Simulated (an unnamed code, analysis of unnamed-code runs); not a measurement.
# Where V_Cl puts its levels in the gap of AlClO (Pmmn)

Charge states of V_Cl in AlClO (Pmmn), set against the band edges. Model: a cell of 144 host atoms with 1 Cl taken out.

Program: the unnamed code. Level of theory: place-levels on PBEsol runs: charge-transition levels and formation energies with image-charge correction and potential alignment at the atomic sites. Results are calculated unless marked as measured.

## 1. Set-up

The cell holds 143 atoms: 48 Al, 47 Cl and 48 O. Its edges and angles: a = 12.555 Å, b = 10.914 Å, c = 16.575 Å, α = 90.0°, β = 90.0°, γ = 90.0°. It derives from AlClO (space group Pmmn). Nearest the centre at fractional (0.500, 0.667, 0.349): Al61 at 2.30 Å, Al97 at 2.30 Å, O107 at 2.89 Å, Cl63 at 3.14 Å, Cl134 at 3.14 Å, O53 at 3.20 Å, O89 at 3.20 Å, O65 at 3.20 Å.

Screening for the image-charge correction: ε∞ = (3.43, 2.94, 3.12), ε0 = (9.45, 5.08, 4.65), computed on the host (DFPT, PBEsol, on the LDA cell), and a cell off the functional's own equilibrium shifts the ionic part.

The cell's shortest repeat is 10.9 Å.

## 2. What was run first

Levels follow from differences of total energies between charge states, each relaxed by itself.

Each atom starts 0.08 Å or so off its site in a random direction: a symmetric start keeps its symmetry, and would miss off-centre moves and Jahn–Teller distortions. Forces are taken at the zone centre alone. The cell holds 1 electron fewer than the neutral one, with a uniform background that keeps it neutral on the whole.

The sampling was tested on the host first: at the k-points planned (1x1x1 Gamma-centred) its energy lies 0.005 eV an atom from the dense-mesh value, under the bound of 0.02 eV set for this test; that bounds the host's error, not the defect's.

One of the inputs; charge, spin and start change from state to state.

Input file qp1.relax_smeared/input.yaml:

```yaml
crystal:
  lattice:
    - [3.13885122, 0.0, 0.0]
    - [0.0, 3.63786706, 0.0]
    - [0.0, 0.0, 8.28747699]
  atoms:
    - { symbol: Al, position: [0.5, 0.0, 0.90070797] }
    - { symbol: Al, position: [0.0, 0.5, 0.09929203] }
    - { symbol: Cl, position: [0.0, 0.0, 0.69836152] }
    - { symbol: Cl, position: [0.5, 0.5, 0.30163848] }
    - { symbol: O, position: [0.5, 0.5, 0.95323127] }
    - { symbol: O, position: [0.0, 0.0, 0.04676873] }
  supercell: [4, 3, 2]
  defects: [{ vacancy: 98 }]
total_charge: 1
basis:
  ecutwfc: 420
  xc_grid: 2
hamiltonian:
  xc: pbesol
kpoints:
  mp_grid: { grid: [1, 1, 1] }
scf:
  occupations: { method: fermi_dirac, width: 0.01 }
  max_iter: 60
output:
  forces: true
  charged_corrections: { epsilon: [3.43, 2.94, 3.12], static_epsilon: [9.45, 5.08, 4.65] }
relax:
  f_tol: 0.01
  max_steps: 80
  random_displacement: { amplitude: 0.08, seed: 7 }
checkpoint:
  write: "../qp1.relax_smeared.run"
  compress: false
  write_wavefunctions: true
  write_every: 100000
```

The run is started by

```
$ dft run input.yaml --threads 4 --pin off --max-ram 7536MiB --backend cpu --events-out ev --progress --plain --runs-dir out
```

The run of this state that the levels use, under PBEsol:

Input file qp1.point/input.yaml:

```yaml
crystal:
  checkpoint: "../qp1.relax_smeared.run"
  host: checkpoint
total_charge: 1
basis:
  ecutwfc: 420
  xc_grid: 2
hamiltonian:
  xc: pbesol
kpoints:
  mp_grid: { grid: [1, 1, 1] }
scf:
  occupations: { method: fermi_dirac, width: 0.01 }
  max_iter: 60
output:
  forces: true
  eigenvalues: true
  charged_corrections:
    epsilon: [3.43, 2.94, 3.12]
    static_epsilon: [9.45, 5.08, 4.65]
    defect_position: [0.5, 0.666667, 0.349181]
  eigenstates: { localisation: true }
  populations: true
  band_densities: [{ bands: [v1, v1] }, { bands: [c1, c1] }]
  write_density: true
  write_potential: true
  volumetric_format: npy
checkpoint:
  read: "../qp1.relax_smeared.run"
  write: "../qp1.point.run"
  compress: false
  write_wavefunctions: false
  write_every: 100000
```

Relaxations under PBEsol at the zone centre alone; times on 4 threads of Intel Xeon 6975P-C (Granite Rapids), shared host:

```csv
charge,moment (μB),occupations,outcome,steps,largest displacement against the far atoms (Å),time
+1,0,fermi-dirac,converged,9,0.22,1.9 min
0,1,fermi-dirac,converged,6,0.13,3 min
```

Single points under PBEsol at the zone centre alone; times on 4 threads of Intel Xeon 6975P-C (Granite Rapids), shared host:

```csv
charge,moment (μB),occupations,outcome,time
+1,0,fermi-dirac,converged,14 s
0,1,fermi-dirac,converged,37 s
```

Distances (Å) from the ideal centre to the nearest atoms after relaxation with PBEsol:

```csv
charge,moment (μB),1.,2.,3.,4.,5.,6.
0,1,Al 2.28,Al 2.29,O 3.00,Cl 3.01,Cl 3.03,O 3.21
+1,0,Al 2.51,Al 2.52,O 2.69,Cl 2.96,Cl 2.96,O 3.21
```

## 3. Placing the levels, PBEsol

A charged cell interacts with its images and the background, and its potential has another zero than the host's. place-levels removes the first by a point-charge model, screened by the static dielectric constant since the ions have relaxed around the charge, and the second by comparing potentials at atoms far from the defect.

The host is a run of the defect-free crystal in the same cutoffs, grids and k-points, so that basis and sampling errors cancel in part in the differences. Its band edges come from a run of the primitive cell that searches the zone for them. The host is run in a cell of 12 atoms on a matching mesh. Chemical potentials are energies per atom of Cl (Cl2 molecule), run with the same functional and cutoff.

Input file levels.point.yaml:

```yaml
host:
  run: host.point.run
  levels_from: { run: edges.point.run }
states: [qp1.point.run, q0_M1.point.run]
geometry_from:
  qp1.point.run: qp1.relax_smeared.run
  q0_M1.point.run: q0_M1.relax_smeared.run
  host.point.run: host.relax.run
chemical_potentials:
  Cl:
    energy: -1060.711994
    dataset: "<sha256 of the dataset>"
epsilon: [3.43, 2.94, 3.12]
static_epsilon: [9.45, 5.08, 4.65]
vertical:
  - { from: qp1.point.run, to: qp1.point_neutral.run }
```

The run is started by

```
$ dft place-levels levels.point.yaml -- --threads 4 --pin off --max-ram 7536MiB
```

Numbers of over 12 decimals in the logs are rounded to 6 here.

Output:

```text
[... repeated set-up lines and file paths are left out, and long positions are rounded to six places ...]
(+1/0) 3.562 eV above the valence edge, 2.096 eV under the conduction edge
formation energy of charge +1: +0.456 eV with the Fermi level at the valence edge
formation energy of charge 0: +4.018 eV with the Fermi level at the valence edge
vertical +1 to 0: no energy, since no alignment is typed
  the change from vertical[0].from (qp1.point.run) to vertical[0].to (qp1.point_neutral.run): by its potential at epsilon [3.43, 2.94, 3.12] it stands at 0.500 0.667 0.447, with an rms radius of about 2.3 Å (1.9 1.2 0.0 Å across the planes of the cell's [...]
  edges by pbesol of host.levels_from (edges.point.run), its mesh sampled to repeats of 28.25 Å (the valence edge +0.005 eV and the conduction edge -0.003 eV from those of the host's own run), gap 5.658 eV; the host is sampled to repeats of 10.91 Å
  the defect's cells are sampled to repeats of 10.91 Å, like sampling
  charge +1: -102181.9815 eV with its correction of +0.087 eV, at epsilon [9.45, 5.08, 4.65], aligned at sites: -0.0966 eV, mean over 105 atomic sites at or beyond 5.46 Å from the defect at [0.5000, 0.6667, 0.3492], with -0.010213 for the charge's moments and [...]
  charge 0: +0.000 eV for its dipole among its images, +0.000 omitted
  of states[0] (qp1.point.run): its only k-point is the zone centre, where a defect's energies can be off by tenths of an eV or more: see "From the zone centre to a mesh" in the quickstart; [...]
  of states[1] (q0_M1.point.run): its only k-point is the zone centre, where a defect's energies can be off by tenths of an eV or more: see "From the zone centre to a mesh" in the quickstart
  of vertical[0].from (qp1.point.run): its only k-point is the zone centre, where a defect's energies can be off by tenths of an eV or more: see "From the zone centre to a mesh" in the quickstart
  of vertical[0].to (qp1.point_neutral.run): its only k-point is the zone centre, where a defect's energies can be off by tenths of an eV or more: see "From the zone centre to a mesh" in the quickstart
```

Elapsed: 0.23 s, on 4 threads of Intel Xeon 6975P-C (Granite Rapids), shared host.

Levels between the charges placed, in eV above the valence top:

```csv
,gap (eV),(+1/0)
PBEsol,5.66,3.56
```

Corrections by state:

```csv
charge,moment (μB),image terms and alignment (eV),band filling (eV),ε used,"over the lowest of its charge, as the program ranks them, band filling apart (eV)"
+1,0.0,0.087,-,"principal values (4.65, 5.08, 9.45)",0.000
0,1.0,0.000,-,-,0.000
```

The charged structures listed were also run neutral, and place-levels reads from each pair, by the potential or the spins, how wide the charge is by which they differ; that can be the carrier of either run.

```csv
charge,rms radius (Å),spread where it is widest against the cell (Å),wide from (Å),reading
+1,2.3,1.94,2.17,narrow
```

The neutral runs of these pairs need not share the spin of the lowest neutral state, and very wide values only mean spread over the cell.

From the program's caveats on the states, each cut to its opening words:

- charge +1, 0 (1 μB): its only k-point is the zone centre, where a defect's energies can be off by tenths of an eV or more
- charge +1: its alignment with the host at atomic sites is doubtful: the mean over the far sites moves by -0.1608 eV from their farther parts to their nearer, more than [...]
- charge +1: the far atoms show a dipole or second moment of the defect's charge, for which the correction takes or leaves out 0.051 eV: further moments aren't read, and [...]

Chemical potentials of the elements' reference phases, run alike. Formation energies (elemental references), with the Fermi level at the valence top and at the conduction bottom (gap 5.66 eV):

```csv
charge,at valence top (eV),at conduction bottom (eV),correction included (eV)
+1,0.46,6.11,0.09
0,4.02,4.02,0.00
```

| Fermi level (eV) | lowest formation energy (eV) |
| --- | --- |
| 0.00 | 0.46 |
| 0.51 | 0.97 |
| 1.03 | 1.48 |
| 1.54 | 2.00 |
| 2.06 | 2.51 |
| 2.57 | 3.03 |
| 3.09 | 3.54 |
| 3.60 | 4.02 |
| 4.12 | 4.02 |
| 4.63 | 4.02 |
| 5.14 | 4.02 |
| 5.66 | 4.02 |

## 4. Summary of results

```json
{
  "gap of the host": "5.66 eV (PBEsol)",
  "level (plus 1/0)": "3.56 eV above the valence top",
  "lowest of the charges placed, just above the valence top (0.02 eV)": "+1",
  "lowest of the charges placed, just below the conduction bottom (0.02 eV)": "0",
  "lowest formation energy at mid-gap of the charges run, elemental references": "3.29 eV"
}
```

Of the charges placed (0 and +1), the lowest changes at 3.56 eV (+1/0) above the valence top, in a gap of 5.66 eV. Charges above +1 and below 0 were not placed, so these runs say nothing of levels that involve them. States placed: +1 at 0 μB; 0 at 1 μB. Other spin states or structures, where not listed, weren't placed. The program doubts the alignment of potentials for at least one state, a sign that the cell is small. Keep in mind: sampling at the zone centre alone can move energies of charged and open-shell states by tenths of an eV or more in cells of this size; PBEsol makes the gap too small and tends to spread out bound carriers; where a gas molecule sets a chemical potential or the host's formation energy, its binding is uncorrected.

[Logs are printed without paths, hosts, clocks, repeated set-up lines and the standing remarks that a program may print on its own settings, such as how far it seeks lower states.]

[Hosts, paths, dates, database ids (printed as entryN), source tags and the programs' standing remarks are cut or masked in the printed files.]

[Where a table of states has a column of steps, it counts the stored structures, which are thinned; the runs took as many ionic steps or more.]

[A defect's name tells the site on which it was built; relaxed atoms can leave that site.]

[For some hosts the program warned that the k-mesh of the response run may be too coarse for force constants and the static dielectric constant; such warnings are not shown here.]
